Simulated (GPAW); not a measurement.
# A 8-layer slab of Ni(100) in an electric field

Wanted: the out-of-plane polarisability of a 8-layer slab of Ni(100).

Main program and level: GPAW 26.7.0; GPAW, PAW setups; slab in vacuum, relaxation, in the first sound run; inputs show where later runs differ.

## Step 1: Set-up

The cell holds 8 atoms: 8 Ni. Its edges and angles: a = 2.489 Å, b = 2.489 Å, c = 30.320 Å, α = 90.0°, β = 90.0°, γ = 90.0°. Vacuum lies along c.

## Step 2: Relaxation

The atoms are relaxed first, since the surface dipole, and with it the work function, follows the positions of the outer layers. The lowest 4 atoms are held at bulk positions and keep their forces.

File run.py:

```python
import json
import numpy as np
from ase import Atoms
from ase.constraints import FixAtoms
from ase.optimize import BFGS
from gpaw import GPAW, PW

slab = Atoms(
    ['Ni', 'Ni', 'Ni', 'Ni', 'Ni', 'Ni', 'Ni', 'Ni'],
    positions=[
        [1.24451, 1.24451, 9.00000],
        [0.00000, 0.00000, 10.76000],
        [1.24451, 1.24451, 12.52000],
        [0.00000, 0.00000, 14.28000],
        [1.24451, 1.24451, 16.04000],
        [0.00000, 0.00000, 17.80000],
        [1.24451, 1.24451, 19.56000],
        [0.00000, 0.00000, 21.32000]],
    cell=[[2.48902, 0.0, 0.0], [0.0, 2.48902, 0.0], [0.0, 0.0, 30.32]],
    pbc=[True, True, False],
    magmoms=[0.7, 0.7, 0.7, 0.7, 0.7, 0.7, 0.7, 0.7])

slab.calc = GPAW(mode=PW(400), xc='PBE', kpts={'size': (13, 13, 1), 'gamma': True},
                 occupations={'name': 'fermi-dirac', 'width': 0.1}, nbands='160%',
                 convergence={'density': 1e-05}, maxiter=200,
                 poissonsolver={'dipolelayer': 'xy'},
                 symmetry={'tolerance': 1e-3, 'extra_ids': [1, 1, 1, 1, 0, 0, 0, 0]}, txt='slab.txt')
result = {}
slab.set_constraint(FixAtoms([0, 1, 2, 3]))
path = []
opt = BFGS(slab, maxstep=0.2)
opt.attach(lambda: path.append((slab.get_potential_energy(), slab.positions.tolist(), slab.get_forces().tolist())))
result['relaxed'] = bool(opt.run(fmax=0.03, steps=40))
result['path'] = path
energy = slab.get_potential_energy()
fermi = slab.calc.get_fermi_level()
v = slab.calc.get_electrostatic_potential().mean((0, 1)) - fermi
n = slab.calc.get_pseudo_density().mean((0, 1))
L = slab.cell[2, 2]
z = np.arange(len(v)) * L / len(v)
low, high = slab.positions[:, 2].min(), slab.positions[:, 2].max()
below, above = np.interp([low - 6.8, high + 6.8], z, v)
slopes = [np.interp(x, z, np.gradient(v, z)) for x in (low - 6.8, high + 6.8)]
eps = np.array([[slab.calc.get_eigenvalues(k, s) for k in range(len(slab.calc.get_ibz_k_points()))]
                for s in range(slab.calc.get_number_of_spins())]) - fermi
top, bottom = eps[eps < 0].max(), eps[eps > 0].min()
dipole = slab.get_dipole_moment()[2]
print(f'energy {energy:.4f} eV, Fermi level {fermi:.4f} eV, dipole {dipole:.5f} e A')
print(f'potential 6.8 A off the faces, from the Fermi level: lower {below:.4f} eV, upper {above:.4f} eV')
print(f'slope of the potential there: lower {slopes[0]:.5f}, upper {slopes[1]:.5f} eV/A')
print(f'nearest levels on the mesh: {top:.4f} and {bottom:.4f} eV')
print('magnetic moment', round(slab.get_magnetic_moment(), 3))
result.update(energy=energy, fermi=fermi, dipole=dipole, below=below, above=above, slopes=slopes, edges=[top, bottom],
              z=z.tolist(), v=v.tolist(), n=n.tolist(), positions=slab.positions.tolist(),
              forces=slab.get_forces(apply_constraint=False).tolist(), moments=slab.get_magnetic_moments().tolist())
json.dump(result, open('result.json', 'w'))
```

Started as:

```sh
$ OMP_NUM_THREADS=1 OPENBLAS_NUM_THREADS=1 python run.py
```

Output:

```text
Step          Energy          fmax
BFGS:    0      -56.437149        0.376071
BFGS:    1      -56.439887        0.304120
BFGS:    2      -56.445250        0.091901
BFGS:    3      -56.445365        0.078092
BFGS:    4      -56.445715        0.036656
BFGS:    5      -56.445763        0.036123
BFGS:    6      -56.445822        0.027131
energy -56.2317 eV, Fermi level 1.3701 eV, dipole 0.00022 e A
potential 6.8 A off the faces, from the Fermi level: lower 4.9471 eV, upper 4.9439 eV
slope of the potential there: lower 0.00001, upper 0.00000 eV/A
nearest levels on the mesh: -0.0175 and 0.0013 eV
magnetic moment 5.321
```

Run time: 4 h. Hardware: 1 thread of Arm Neoverse N1, shared host; peak memory 0.55 GiB.

Relaxation path:

```tsv
step	energy less that of the first step (eV)	largest force (eV/Å)
1	0.0000	0.3761
2	-0.0029	0.3041
3	-0.0092	0.0919
4	-0.0093	0.0781
5	-0.0098	0.0367
6	-0.0099	0.0361
7	-0.0100	0.0271
```

The atoms that moved most (Å):

```tsv
atom	dx	dy	dz	length
Ni7	0.000	0.000	0.031	0.031
Ni8	0.000	0.000	-0.023	0.023
Ni6	0.000	0.000	0.011	0.011
```

The relaxed structure:

```
Ni
1.0
     2.48902    0.00000    0.00000
     0.00000    2.48902    0.00000
     0.00000    0.00000   30.32000
Ni
8
Direct
  0.50000 0.50000 0.29683
  0.00000 0.00000 0.35488
  0.50000 0.50000 0.41293
  0.00000 0.00000 0.47098
  0.50000 0.50000 0.52915
  0.00000 0.00000 0.58744
  0.50000 0.50000 0.64614
  0.00000 0.00000 0.70240
```

This step gave:

```yaml
dipole_along_the_normal: 2.19e-4 e·Å
levels_nearest_the_fermi_level_on_the_mesh: -0.01745, 0.001273 eV from the Fermi level
upper_work_function: 4.944 eV
lower_work_function: 4.947 eV
site_moments: 0.7764, 0.6936, 0.6827, 0.6664, 0.6665, 0.6814, 0.6948, 0.7725 μB
sum_of_the_site_moments: 5.634 μB
```

The electrostatic potential energy of an electron (without an applied field's), less the Fermi level, planar mean oscillates, so the rows of the table below give means over windows of 1.73 Å about each position, cut where the curve ends. Its maxima inside the range that stand out by 2 % of the span (Å: eV): 9.9: -2.12, 11.6: -2.33, 13.4: -2.25, 15.2: -2.19, 16.9: -2.18, 18.7: -2.08, 20.5: -2.71. Its minima: 9.0: -15.7, 10.7: -15.8, 12.6: -15.8, 14.3: -15.9, 16.0: -15.9, 17.8: -15.7, 19.6: -16.0, 21.3: -15.7.

Electrostatic potential energy of an electron (without an applied field's), less the Fermi level, planar mean against z; means over each step:

z (Å), electrostatic potential energy of an electron (without an applied field's), less the Fermi level, planar mean (eV) and a bar from the least value:
```
     0.86        4.9 ##############################
     2.59        4.9 ##############################
     4.32        4.9 ##############################
     6.05        4.9 ##############################
     7.78        1.3 ######################
     9.51       -8.4 #
    11.24       -8.6 #
    12.97       -8.6 #
    14.70       -8.5 #
    16.43       -8.5 #
    18.16       -8.5 #
    19.89       -8.8 
    21.62       -7.2 ####
    23.35        4.5 #############################
    25.08        4.9 ##############################
    26.81        4.9 ##############################
    28.54        4.9 ##############################
```

The pseudo valence density, planar mean oscillates, so the rows of the table below give means over windows of 1.73 Å about each position, cut where the curve ends. Its maxima inside the range that stand out by 2 % of the span (Å: e/Å³): 9.1: 3.15, 10.8: 3.25, 12.6: 3.31, 14.3: 3.35, 16.0: 3.34, 17.8: 3.29, 19.5: 3.14, 21.2: 3.23. Its minima: 10.0: 0.382, 11.7: 0.375, 13.4: 0.371, 15.2: 0.367, 16.9: 0.367, 18.6: 0.369, 20.4: 0.417.

The pseudo valence density, planar mean by z; means over each step:

z (Å), pseudo valence density, planar mean (e/Å³) and a bar:
```
     4.32       0.00 
     6.05       0.00 
     7.78       0.23 #####
     9.51       1.46 #############################
    11.24       1.47 #############################
    12.97       1.47 #############################
    14.70       1.47 #############################
    16.43       1.47 #############################
    18.16       1.47 #############################
    19.89       1.50 ##############################
    21.62       1.38 ############################
    23.35       0.02 
    25.08       0.00
```

Site moment by atom:

```tsv
atom	site moment (μB)
Ni1	0.776
Ni2	0.694
Ni3	0.683
Ni4	0.666
Ni5	0.667
Ni6	0.681
Ni7	0.695
Ni8	0.773
```

The relaxation lowered the energy of the cell by 0.00996 eV (energies extrapolated to zero smearing; the optimiser's log prints free energies). The largest force left on a free atom is 0.027 eV/Å.

## Step 3: The slab's potential

The work function is the vacuum plateau of the electrostatic potential less the Fermi level; a dipole layer lets the two faces have plateaus of their own.

This step: GPAW, PAW setups; slab in vacuum (GPAW 26.7.0).

run.py: that of step 2 with these lines changed.

```diff
@@ -3,4 +3,2 @@
 from ase import Atoms
-from ase.constraints import FixAtoms
-from ase.optimize import BFGS
 from gpaw import GPAW, PW
@@ -14,6 +12,6 @@
         [0.00000, 0.00000, 14.28000],
-        [1.24451, 1.24451, 16.04000],
-        [0.00000, 0.00000, 17.80000],
-        [1.24451, 1.24451, 19.56000],
-        [0.00000, 0.00000, 21.32000]],
+        [1.24451, 1.24451, 16.04382],
+        [-0.00000, -0.00000, 17.81126],
+        [1.24451, 1.24451, 19.59083],
+        [-0.00000, -0.00000, 21.29675]],
     cell=[[2.48902, 0.0, 0.0], [0.0, 2.48902, 0.0], [0.0, 0.0, 30.32]],
@@ -26,10 +24,4 @@
                  poissonsolver={'dipolelayer': 'xy'},
-                 symmetry={'tolerance': 1e-3, 'extra_ids': [1, 1, 1, 1, 0, 0, 0, 0]}, txt='slab.txt')
+                 symmetry={'tolerance': 1e-3}, txt='slab.txt')
 result = {}
-slab.set_constraint(FixAtoms([0, 1, 2, 3]))
-path = []
-opt = BFGS(slab, maxstep=0.2)
-opt.attach(lambda: path.append((slab.get_potential_energy(), slab.positions.tolist(), slab.get_forces().tolist())))
-result['relaxed'] = bool(opt.run(fmax=0.03, steps=40))
-result['path'] = path
 energy = slab.get_potential_energy()
```

Output:

```text
energy -56.2316 eV, Fermi level 1.3701 eV, dipole 0.00018 e A
potential 6.8 A off the faces, from the Fermi level: lower 4.9469 eV, upper 4.9436 eV
slope of the potential there: lower 0.00002, upper -0.00005 eV/A
nearest levels on the mesh: -0.0174 and 0.0013 eV
magnetic moment 5.321
```

It took 1.5 h on 1 thread; peak memory 0.54 GiB.

Numbers from this step:

- dipole along the normal: 1.76e-4 e·Å
- levels nearest the Fermi level on the mesh: -0.01744, 0.001277 eV from the Fermi level
- site moments: 0.7764, 0.6936, 0.6828, 0.6664, 0.6665, 0.6813, 0.6948, 0.7725 μB

The electrostatic potential energy of an electron (without an applied field's), less the Fermi level, planar mean oscillates, so the rows of the table below give means over windows of 1.73 Å about each position, cut where the curve ends. Its maxima inside the range that stand out by 2 % of the span (Å: eV): 9.9: -2.12, 11.6: -2.33, 13.4: -2.25, 15.2: -2.19, 16.9: -2.18, 18.7: -2.08, 20.5: -2.71. Its minima: 9.0: -15.7, 10.7: -15.8, 12.6: -15.8, 14.3: -15.9, 16.0: -15.9, 17.8: -15.7, 19.6: -16.0, 21.3: -15.7.

The electrostatic potential energy of an electron (without an applied field's), less the Fermi level, planar mean by z; means over each step:

```tsv
z (Å)	electrostatic potential energy of an electron (without an applied field's), less the Fermi level, planar mean (eV)
0.86	4.95
2.59	4.95
4.32	4.95
6.05	4.90
7.78	1.33
9.51	-8.37
11.24	-8.55
12.97	-8.55
14.70	-8.54
16.43	-8.53
18.16	-8.49
19.89	-8.83
21.62	-7.17
23.35	4.52
25.08	4.94
26.81	4.94
28.54	4.94
```

The pseudo valence density, planar mean oscillates, so the rows of the table below give means over windows of 1.73 Å about each position, cut where the curve ends. Its maxima inside the range that stand out by 2 % of the span (Å: e/Å³): 9.1: 3.15, 10.8: 3.25, 12.6: 3.31, 14.3: 3.35, 16.0: 3.34, 17.8: 3.29, 19.5: 3.14, 21.2: 3.23. Its minima: 10.0: 0.382, 11.7: 0.375, 13.4: 0.371, 15.2: 0.367, 16.9: 0.367, 18.6: 0.369, 20.4: 0.417.

Pseudo valence density, planar mean against z; means over each step:

z (Å), pseudo valence density, planar mean (e/Å³) and a bar:
```
     4.32       0.00 
     6.05       0.00 
     7.78       0.23 #####
     9.51       1.46 #############################
    11.24       1.47 #############################
    12.97       1.47 #############################
    14.70       1.47 #############################
    16.43       1.47 #############################
    18.16       1.47 #############################
    19.89       1.50 ##############################
    21.62       1.38 ############################
    23.35       0.02 
    25.08       0.00
```

Force by atom:

```tsv
atom	x (eV/Å)	y (eV/Å)	z (eV/Å)	size
Ni1	0.000	0.000	0.262	0.262
Ni2	0.000	0.000	-0.377	0.377
Ni3	0.000	0.000	0.036	0.036
Ni4	0.000	0.000	0.026	0.026
Ni5	0.000	0.000	0.026	0.026
Ni6	0.000	0.000	-0.006	0.006
Ni7	0.000	0.000	0.006	0.006
Ni8	0.000	0.000	0.025	0.025
```

The potential is flat to 5.3e-5 eV/Å where it is read, so the vacuum is wide enough.

## Step 4: Field on

A uniform field along the normal polarises the slab; the atoms stay fixed, so this is the electronic response alone.

run.py: that of step 3 with these lines changed.

```diff
@@ -4,2 +4,3 @@
 from gpaw import GPAW, PW
+from gpaw.external import ConstantElectricField
 
@@ -24,2 +25,3 @@
                  poissonsolver={'dipolelayer': 'xy'},
+                 external=ConstantElectricField(-0.2, [0, 0, 1]),
                  symmetry={'tolerance': 1e-3}, txt='slab.txt')
```

Output:

```text

```

It took 4.1 h on 1 thread; peak memory 1.3 GiB.

The run was cut off at its time limit.

## Step 5: In a field

run.py: that of step 4 with these lines changed.

```diff
@@ -25,3 +25,3 @@
                  poissonsolver={'dipolelayer': 'xy'},
-                 external=ConstantElectricField(-0.2, [0, 0, 1]),
+                 external=ConstantElectricField(-0.1, [0, 0, 1]),
                  symmetry={'tolerance': 1e-3}, txt='slab.txt')
```

Output:

```text

```

Run time: 4.1 h. Hardware: 1 thread; peak memory 1.3 GiB.

The run was cut off at its time limit.

## Step 6: Field on

run.py: that of step 5 with these lines changed.

```diff
@@ -25,3 +25,3 @@
                  poissonsolver={'dipolelayer': 'xy'},
-                 external=ConstantElectricField(-0.1, [0, 0, 1]),
+                 external=ConstantElectricField(-0.05, [0, 0, 1]),
                  symmetry={'tolerance': 1e-3}, txt='slab.txt')
```

Output:

```text

```

The job ended after 2.7 h (1 thread; peak memory 1.3 GiB).

The run was cut off at its time limit.

## Step 7: Field on

run.py: that of step 6 with these lines changed.

```diff
@@ -25,3 +25,3 @@
                  poissonsolver={'dipolelayer': 'xy'},
-                 external=ConstantElectricField(-0.05, [0, 0, 1]),
+                 external=ConstantElectricField(0.05, [0, 0, 1]),
                  symmetry={'tolerance': 1e-3}, txt='slab.txt')
```

Output:

```text

```

Wall time 73 min (1 thread); peak memory 1.3 GiB.

The run was cut off at its time limit.

## Step 8: In a field

run.py: that of step 7 with these lines changed.

```diff
@@ -25,3 +25,3 @@
                  poissonsolver={'dipolelayer': 'xy'},
-                 external=ConstantElectricField(0.05, [0, 0, 1]),
+                 external=ConstantElectricField(0.1, [0, 0, 1]),
                  symmetry={'tolerance': 1e-3}, txt='slab.txt')
```

Output:

```text

```

Run time: 20 s. Hardware: 1 thread; peak memory 0.39 GiB.

The run was cut off at its time limit.

## Step 9: In a field

run.py: that of step 8 with these lines changed.

```diff
@@ -25,3 +25,3 @@
                  poissonsolver={'dipolelayer': 'xy'},
-                 external=ConstantElectricField(0.1, [0, 0, 1]),
+                 external=ConstantElectricField(0.2, [0, 0, 1]),
                  symmetry={'tolerance': 1e-3}, txt='slab.txt')
```

Output:

```text

```

The job ended after 20 s (1 thread; peak memory 0.38 GiB).

The run was cut off at its time limit.

## Step 10: In a field

run.py: that of step 9 with these lines changed.

```diff
@@ -25,3 +25,3 @@
                  poissonsolver={'dipolelayer': 'xy'},
-                 external=ConstantElectricField(0.2, [0, 0, 1]),
+                 external=ConstantElectricField(0.3, [0, 0, 1]),
                  symmetry={'tolerance': 1e-3}, txt='slab.txt')
```

Output:

```text

```

Run time: 20 s. Hardware: 1 thread; peak memory 0.39 GiB.

The run was cut off at its time limit.

## Step 11: Summary of results

```yaml
work_function_both_faces: 4.94 eV
dipole_along_the_normal: 1.8e-4 e Å, near the numerical noise
```

**Reading.** With plane waves and PBE the work function is 4.94 eV on the upper face and 4.95 eV on the lower. The measured value for this face is 5.17 eV (as compiled in "Anisotropic work function of elemental crystals", 2019, arxiv:1902.07811); the relaxed upper face lies 0.23 eV under it with PBE. Measured work functions scatter by a tenth of an eV or more between methods. One magnetic start was tried; another order may lie lower. The in-plane lattice was kept as typed, which isn't the functional's own and leaves some strain; spin-orbit coupling and temperature are left out.

[Logs are printed without paths, hosts, clocks, repeated set-up lines and the standing remarks that a program may print on its own settings, such as how far it seeks lower states.]

[Hosts, paths, dates, database ids (printed as entryN), source tags and the programs' standing remarks are cut or masked in the printed files.]
